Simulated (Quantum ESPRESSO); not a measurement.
# PtS2 (P-3m1): functionals and potentials for phonons, part 5 of 6

Wanted: the same phonon run on PtS2 (P-3m1) at several levels.

Quantum ESPRESSO 7.5; DFT LDA, scalar-relativistic, plane waves, JTH PAW pseudopotentials.

So far. Step 10 (Zone-centre response, PBE+D3(BJ), GBRV ultrasoft): The acoustic modes at Γ come out as far as 9.2 cm⁻¹ from zero, where they should vanish, a small numerical error. Step 11 (Modes with the sum rule, PBE+D3(BJ), GBRV ultrasoft): With PBE+D3(BJ) and GBRV ultrasoft the highest optical mode lies at 333 cm⁻¹, -0.7 % from the first level, in a cell 3.1 % larger.

### Step 16. Linear response at Γ, Wu-Cohen GGA, GBRV ultrasoft

Level of this step: DFT Wu-Cohen GGA, scalar-relativistic, plane waves, GBRV ultrasoft pseudopotentials (Quantum ESPRESSO).

It starts from a fresh copy of the ground state of step 15.

Contents of ph.in:

```
phonons
&INPUTPH
  prefix       = 'x'
  outdir       = './tmp'
  fildyn       = 'g.dyn'
  tr2_ph       = 1.0d-18
  alpha_mix(1) = 0.4
  nmix_ph      = 8
/
0.000000000000 0.000000000000 0.000000000000
```

The run is started by

```console
OMP_NUM_THREADS=1 mpirun -n 4 ph.x -nk 4 -in ph.in > ph.out
```

Log:

```text
[banners, grids, parts of the stress and lines that vanish by symmetry left out]
[banner, memory and clock lines left out]
Program PHONON v.7.5

[...]
Exchange-correlation= WC
                           (   1   4  11   4   0   0   0)
[...]
kinetic-energy cut-off    =      40.0000  Ry
     charge density cut-off    =     240.0000  Ry
     convergence threshold     =      1.0E-18
[...]
Exchange-correlation= WC
                           (   1   4  11   4   0   0   0)
[...]
q = (   0.0000000   0.0000000   0.0000000 )
     13 Sym.Ops. (with q -> -q+G )
     G cutoff =  278.4543  (  22027 G-vectors)     FFT grid: ( 36, 36, 45)
     G cutoff =  185.6362  (  12041 G-vectors)  smooth grid: ( 27, 27, 36)
     number of k points=   131  Marzari-Vanderbilt smearing, width (Ry)=  0.0200
[...]
Mode symmetry, D_3d (-3m)  point group:
[...]
Representation #   1 mode #   1
[...]
End of self-consistent calculation
[...]
Convergence has been achieved
     Representation #   6 modes #   8   9
[...]
End of self-consistent calculation
     Convergence has been achieved
[...]
q = (    0.000000000   0.000000000   0.000000000 )
[...]
freq (    1) =      -0.241125 [THz] =      -8.043076 [cm-1]
     freq (    2) =      -0.027708 [THz] =      -0.924246 [cm-1]
     freq (    3) =      -0.027708 [THz] =      -0.924246 [cm-1]
     freq (    4) =       8.836393 [THz] =     294.750328 [cm-1]
     freq (    5) =       8.836393 [THz] =     294.750328 [cm-1]
     freq (    6) =       9.150948 [THz] =     305.242754 [cm-1]
     freq (    7) =       9.150948 [THz] =     305.242754 [cm-1]
     freq (    8) =       9.575453 [THz] =     319.402748 [cm-1]
     freq (    9) =       9.828000 [THz] =     327.826781 [cm-1]
[...]
Mode symmetry, D_3d (-3m)  point group:
     freq (   1-   1) =         -8.0  [cm-1]   --> A_2u L_2'       I
     freq (   2-   3) =         -0.9  [cm-1]   --> E_u  L_3'       I
     freq (   4-   5) =        294.8  [cm-1]   --> E_g  L_3        R
     freq (   6-   7) =        305.2  [cm-1]   --> E_u  L_3'       I
     freq (   8-   8) =        319.4  [cm-1]   --> A_2u L_2'       I
     freq (   9-   9) =        327.8  [cm-1]   --> A_1g L_1        R
```

Wall time 8 min (4 MPI ranks of Arm Neoverse V2, shared host).

Numbers from this step:

- largest acoustic frequency at the zone centre before the sum rule: -8.04 cm⁻¹
- highest optical zone-centre mode (no LO-TO term): 327.8 cm⁻¹
- lowest optical zone-centre mode: 294.8 cm⁻¹

The acoustic modes at Γ come out as far as 8.0 cm⁻¹ from zero, where they should vanish, a small numerical error.

### Step 17. Modes with the sum rule, Wu-Cohen GGA, GBRV ultrasoft

Contents of dynmat.in:

```
&INPUT
  fildyn = 'g.dyn'
  asr    = 'crystal'
  fileig = 'dynmat.eig'
/
```

The run is started by

```console
dynmat.x -in dynmat.in > dynmat.out
```

Log:

```text
[banners, grids, parts of the stress and lines that vanish by symmetry left out]
[banner, memory and clock lines left out]
Program DYNMAT v.7.5

     Reading Dynamical Matrix from file g.dyn
     ...Force constants read
     ...epsilon and Z* not read (not found on file)
     Acoustic Sum Rule: || Z*(ASR) - Z*(orig)|| =    0.000000E+00
     Acoustic Sum Rule: ||dyn(ASR) - dyn(orig)||=    5.398117E-04
     A direction for q was not specified:TO-LO splitting will be absent

     Polarizability (A^3 units)
     multiply by 1.000000 for Clausius-Mossotti correction
         0.000000    0.000000    0.000000
         0.000000    0.000000    0.000000
         0.000000    0.000000    0.000000

     IR activities are in (D/A)^2/amu units

# mode   [cm-1]    [THz]      IR
    1     -0.00   -0.0000    0.0000
    2      0.00    0.0000    0.0000
[...]
8    319.62    9.5819    0.0000
    9    327.83    9.8280    0.0000

[end of the log left out, with the tail of the file of modes that dynmat.x writes under the same name]
```

It took 0.47 s on 1 thread.

Unit eigenvectors of the mass-weighted matrix after the sum rule; no LO-TO term. Modes at Γ, with each element's share of the kinetic energy:

```
mode  frequency (cm⁻¹)  symmetry  Pt %  S %
   1               0.0  acoustic    75   25
   2               0.0  acoustic    75   25
   3               0.0  acoustic    75   25
   4             294.8        Eg     0  100
   5             294.8        Eg     0  100
   6             305.2        Eu    25   75
   7             305.2        Eu    25   75
   8             319.6       A2u    25   75
   9             327.8       A1g     0  100
```

With Wu-Cohen GGA and GBRV ultrasoft the highest optical mode lies at 328 cm⁻¹, -2.3 % from the first level, in a cell 4.1 % larger.

### Step 18. Check by a frozen phonon, Wu-Cohen GGA, GBRV ultrasoft

The atoms are moved along one mode, by 0.015 Å at most in any Cartesian component, and the restoring forces give its frequency without the response code: a check of the response kernel of this functional.

Contents of frozen.in:

```
&CONTROL
  calculation = 'scf'
  prefix      = 'x'
  outdir      = './tmp'
  pseudo_dir  = './pseudo'
  tprnfor     = .true.
/
&SYSTEM
  ibrav       = 4
  celldm(1)   = 6.7678572
  celldm(3)   = 1.3070031
  nat         = 3
  ntyp        = 2
  ecutwfc     = 40.0
  ecutrho     = 240.0
  input_dft   = 'wc'
  occupations = 'smearing'
  smearing    = 'mv'
  degauss     = 0.02
/
&ELECTRONS
  conv_thr         = 1.0d-11
  mixing_beta      = 0.7
  electron_maxstep = 100
/
ATOMIC_SPECIES
 Pt    195.0840  Pt.upf
 S      32.0600  S.upf
ATOMIC_POSITIONS crystal
 Pt     0.000000000   0.000000000   0.000000000
 S      0.333333333   0.666666667   0.259450994
 S      0.666666667   0.333333333   0.740549006
K_POINTS automatic
 12 12 8 0 0 0
```

The run is started by

```console
OMP_NUM_THREADS=1 mpirun -n 4 pw.x -nk 4 -in frozen.in > frozen.out
```

Log:

```text
[banners, grids, parts of the stress and lines that vanish by symmetry left out]
[banner, memory and clock lines left out]
Program PWSCF v.7.5

[...]
Exchange-correlation= WC
                           (   1   4  11   4   0   0   0)
[...]
kinetic-energy cutoff     =      40.0000  Ry
     charge density cutoff     =     240.0000  Ry
     scf convergence threshold =      1.0E-11
[...]
Exchange-correlation= WC
                           (   1   4  11   4   0   0   0)
[...]
12 Sym. Ops., with inversion, found
[...]
number of k points=   131  Marzari-Vanderbilt smearing, width (Ry)=  0.0200
[...]
End of self-consistent calculation
[...]
the Fermi energy is    11.9096 ev
!    total energy              =    -258.74041358 Ry
[...]
convergence has been achieved in  13 iterations
[...]
atom    1 type  1   force =    -0.00000000    0.00000000    0.00000000
     atom    2 type  2   force =     0.00000000    0.00000000   -0.00729796
     atom    3 type  2   force =     0.00000000   -0.00000000    0.00729796
     Total force =     0.010321     Total SCF correction =     0.000001

     XML data file, charge density, pseudopotentials, collected wavefunctions
```

It took 19 s on 4 MPI ranks.

This step gave:

```yaml
frequency_from_the_forces: 326.1 cm⁻¹
frequency_from_linear_response: 327.8 cm⁻¹
```

The forces give 326.1 cm⁻¹ against 327.8 cm⁻¹ from linear response after the sum rule.

### Step 19. A frozen mode, Wu-Cohen GGA, GBRV ultrasoft

The atoms are moved along one mode, by 0.015 Å at most in any Cartesian component, and the restoring forces give its frequency without the response code: a check of the response kernel of this functional.

frozen.in: that of step 18 with these lines changed.

```diff
@@ -30,4 +30,4 @@
  Pt     0.000000000   0.000000000   0.000000000
- S      0.333333333   0.666666667   0.259450994
- S      0.666666667   0.333333333   0.740549006
+ S      0.336566822   0.664757023   0.256246479
+ S      0.663433178   0.335242977   0.743753521
 K_POINTS automatic
```

Log:

```text
[banners, grids, parts of the stress and lines that vanish by symmetry left out]
[banner, memory and clock lines left out]
Program PWSCF v.7.5

[...]
Exchange-correlation= WC
                           (   1   4  11   4   0   0   0)
[...]
kinetic-energy cutoff     =      40.0000  Ry
     charge density cutoff     =     240.0000  Ry
     scf convergence threshold =      1.0E-11
[...]
Exchange-correlation= WC
                           (   1   4  11   4   0   0   0)
[...]
2 Sym. Ops., with inversion, found
[...]
number of k points=   580  Marzari-Vanderbilt smearing, width (Ry)=  0.0200
[...]
End of self-consistent calculation
[...]
the Fermi energy is    11.9203 ev
!    total energy              =    -258.74042710 Ry
[...]
convergence has been achieved in  13 iterations
[...]
atom    1 type  1   force =     0.00000000    0.00000000    0.00000000
     atom    2 type  2   force =    -0.00589390    0.00227338    0.00018913
     atom    3 type  2   force =     0.00589390   -0.00227338   -0.00018913
     Total force =     0.008938     Total SCF correction =     0.000002

     XML data file, charge density, pseudopotentials, collected wavefunctions
```

It took 77 s on 4 MPI ranks; 5.1 min of CPU time.

This step gave:

```
frequency from the forces      : 292.3 cm⁻¹
frequency from linear response : 294.8 cm⁻¹
```

The forces give 292.3 cm⁻¹ against 294.8 cm⁻¹ from linear response after the sum rule.

### Step 20. Relaxing the cell and atoms

The relaxation runs at a cutoff a fifth above that of the response, since stress converges more slowly with the basis than frequencies do. Forces and stress are brought to rest with tight thresholds.

This step: DFT LDA, scalar-relativistic, plane waves, JTH PAW pseudopotentials (Quantum ESPRESSO 7.5).

Contents of relax.in:

```
&CONTROL
  calculation   = 'vc-relax'
  prefix        = 'x'
  outdir        = './tmp'
  pseudo_dir    = './pseudo'
  tprnfor       = .true.
  tstress       = .true.
  forc_conv_thr = 2.0d-05
  etot_conv_thr = 1.0d-07
  nstep         = 40
/
&SYSTEM
  ibrav       = 4
  celldm(1)   = 6.73172207
  celldm(3)   = 1.27543403
  nat         = 3
  ntyp        = 2
  ecutwfc     = 48
  ecutrho     = 240.0
  occupations = 'smearing'
  smearing    = 'mv'
  degauss     = 0.02
/
&ELECTRONS
  conv_thr         = 1.0d-11
  mixing_beta      = 0.7
  electron_maxstep = 100
/
&IONS
/
&CELL
  press_conv_thr = 0.2
/
ATOMIC_SPECIES
 Pt    195.0840  Pt.upf
 S      32.0600  S.upf
ATOMIC_POSITIONS crystal
 Pt     0.000000000   0.000000000   0.000000000
 S      0.333333333   0.666666667   0.261894238
 S      0.666666667   0.333333333   0.738105762
K_POINTS automatic
 12 12 8 0 0 0
```

The run is started by

```console
OMP_NUM_THREADS=1 mpirun -n 4 pw.x -nk 4 -in relax.in > relax.out
```

Log:

```text
[banners, grids, parts of the stress and lines that vanish by symmetry left out]
[banner, memory and clock lines left out]
Program PWSCF v.7.5

[...]
kinetic-energy cutoff     =      48.0000  Ry
     charge density cutoff     =     240.0000  Ry
     scf convergence threshold =      1.0E-11
[...]
energy convergence thresh.=      1.0E-07
     force convergence thresh. =      2.0E-05
     press convergence thresh. =      2.0E-01
     Exchange-correlation= SLA PW NOGX NOGC
                           (   1   4   0   0   0   0   0)
[...]
12 Sym. Ops., with inversion, found
[...]
number of k points=   131  Marzari-Vanderbilt smearing, width (Ry)=  0.0200
[...]
End of self-consistent calculation
[...]
the Fermi energy is    11.2149 ev
!    total energy              =    -854.60457528 Ry
[...]
number of k points=   131  Marzari-Vanderbilt smearing, width (Ry)=  0.0200
[...]
c_bands:  1 eigenvalues not converged
     c_bands:  5 eigenvalues not converged
     c_bands:  5 eigenvalues not converged
     c_bands:  1 eigenvalues not converged
     c_bands:  1 eigenvalues not converged
     c_bands:  1 eigenvalues not converged
[...]
End of self-consistent calculation
[...]
the Fermi energy is    11.3005 ev
!    total energy              =    -854.60459610 Ry
[...]
convergence has been achieved in  16 iterations
[...]
atom    1 type  1   force =    -0.00000000    0.00000000   -0.00000000
     atom    2 type  2   force =    -0.00000000   -0.00000000    0.00001662
     atom    3 type  2   force =     0.00000000    0.00000000   -0.00001662
     Total force =     0.000024     Total SCF correction =     0.000000
[...]
total   stress  (Ry/bohr**3)                   (kbar)     P=       -0.01
[...]
XML data file, charge density, pseudopotentials, collected wavefunctions
```

It took 3 min on 4 MPI ranks; 12 min of CPU time.

Step by step:

```
step  energy less that of the first step (eV)  largest force (eV/Å)  pressure (GPa)  volume (Å³)
   1                                   0.0000                0.0200            0.00        49.93
   2                                   0.0000                0.0150           -0.05        49.93
   3                                  -0.0001                0.0128           -0.07        49.92
   4                                  -0.0001                0.0110           -0.08        49.91
   5                                  -0.0002                0.0091           -0.08        49.88
   6                                  -0.0002                0.0070           -0.07        49.84
   7                                  -0.0003                0.0042           -0.05        49.78
   8                                  -0.0003                0.0008           -0.01        49.68
   9                                  -0.0003                0.0010           -0.01        49.69
  10                                  -0.0003                0.0008            0.00        49.68
  11                                  -0.0003                0.0004            0.00        49.68
  12                                  -0.0003                0.0004            0.00        49.68
```

```
conventional cell, symmetrised  before  after  change
                         a (Å)   3.562  3.565  +0.1 %
                         b (Å)   3.562  3.565  +0.1 %
                         c (Å)   4.543  4.515  -0.6 %
              volume (Å³/atom)   16.64  16.56  -0.5 %
```

The relaxed structure:

```cif
data_structure
_symmetry_space_group_name_H-M 'P 1'
_symmetry_Int_Tables_number 1
_cell_length_a 3.5646
_cell_length_b 3.5646
_cell_length_c 4.5150
_cell_angle_alpha 90.000
_cell_angle_beta 90.000
_cell_angle_gamma 120.000
_cell_volume 49.68
loop_
_atom_site_label
_atom_site_type_symbol
_atom_site_fract_x
_atom_site_fract_y
_atom_site_fract_z
_atom_site_occupancy
Pt1 Pt 0.00000 0.00000 0.00000 1
S2 S 0.33333 0.66667 0.26337 1
S3 S 0.66667 0.33333 0.73663 1
```

This step gave:

```yaml
volume_per_atom: 16.56 Å³
pressure: -3.33e-4 GPa
```

The volume changes by -0.5 % from the cell with which this run began.

### Step 21. Self-consistent run for the response

Perturbation theory inherits every error of the wavefunctions, so the threshold is set near the limit of the arithmetic. Occupations are smeared.

Contents of scf.in:

```
&CONTROL
  calculation = 'scf'
  prefix      = 'x'
  outdir      = './tmp'
  pseudo_dir  = './pseudo'
  tprnfor     = .true.
  tstress     = .true.
/
&SYSTEM
  ibrav       = 4
  celldm(1)   = 6.736106
  celldm(3)   = 1.26662751
  nat         = 3
  ntyp        = 2
  ecutwfc     = 40.0
  ecutrho     = 200.0
  occupations = 'smearing'
  smearing    = 'mv'
  degauss     = 0.02
/
&ELECTRONS
  conv_thr         = 1.0d-12
  mixing_beta      = 0.7
  electron_maxstep = 100
/
ATOMIC_SPECIES
 Pt    195.0840  Pt.upf
 S      32.0600  S.upf
ATOMIC_POSITIONS crystal
 Pt     0.000000000   0.000000000   0.000000000
 S      0.333333333   0.666666667   0.263366230
 S      0.666666667   0.333333333   0.736633770
K_POINTS automatic
 12 12 8 0 0 0
```

The run is started by

```console
OMP_NUM_THREADS=1 mpirun -n 4 pw.x -nk 4 -in scf.in > scf.out
```

Log:

```text
[banners, grids, parts of the stress and lines that vanish by symmetry left out]
[banner, memory and clock lines left out]
Program PWSCF v.7.5

[...]
kinetic-energy cutoff     =      40.0000  Ry
     charge density cutoff     =     200.0000  Ry
     scf convergence threshold =      1.0E-12
[...]
Exchange-correlation= SLA PW NOGX NOGC
                           (   1   4   0   0   0   0   0)
[...]
12 Sym. Ops., with inversion, found
[...]
number of k points=   131  Marzari-Vanderbilt smearing, width (Ry)=  0.0200
[...]
End of self-consistent calculation
[...]
the Fermi energy is    11.3014 ev
!    total energy              =    -854.60405184 Ry
[...]
convergence has been achieved in  15 iterations
[...]
atom    1 type  1   force =     0.00000000   -0.00000000    0.00000000
     atom    2 type  2   force =    -0.00000000   -0.00000000    0.00008429
     atom    3 type  2   force =     0.00000000    0.00000000   -0.00008429
     Total force =     0.000119     Total SCF correction =     0.000000
[...]
total   stress  (Ry/bohr**3)                   (kbar)     P=       -1.16
[...]
XML data file, charge density, pseudopotentials, collected wavefunctions
```

Wall time 20 s (4 MPI ranks); 79 s of CPU time.

Read from the output:

```yaml
pressure: -0.1163 GPa
```

(Part 5 of 6 ends here.)

[Host names and launcher messages were left out of these logs when they were recorded.]

[Logs are printed without paths, hosts, clocks, repeated set-up lines and the standing remarks that a program may print on its own settings, such as how far it seeks lower states.]

[Hosts, paths, dates, database ids (printed as entryN), source tags and the programs' standing remarks are cut or masked in the printed files.]
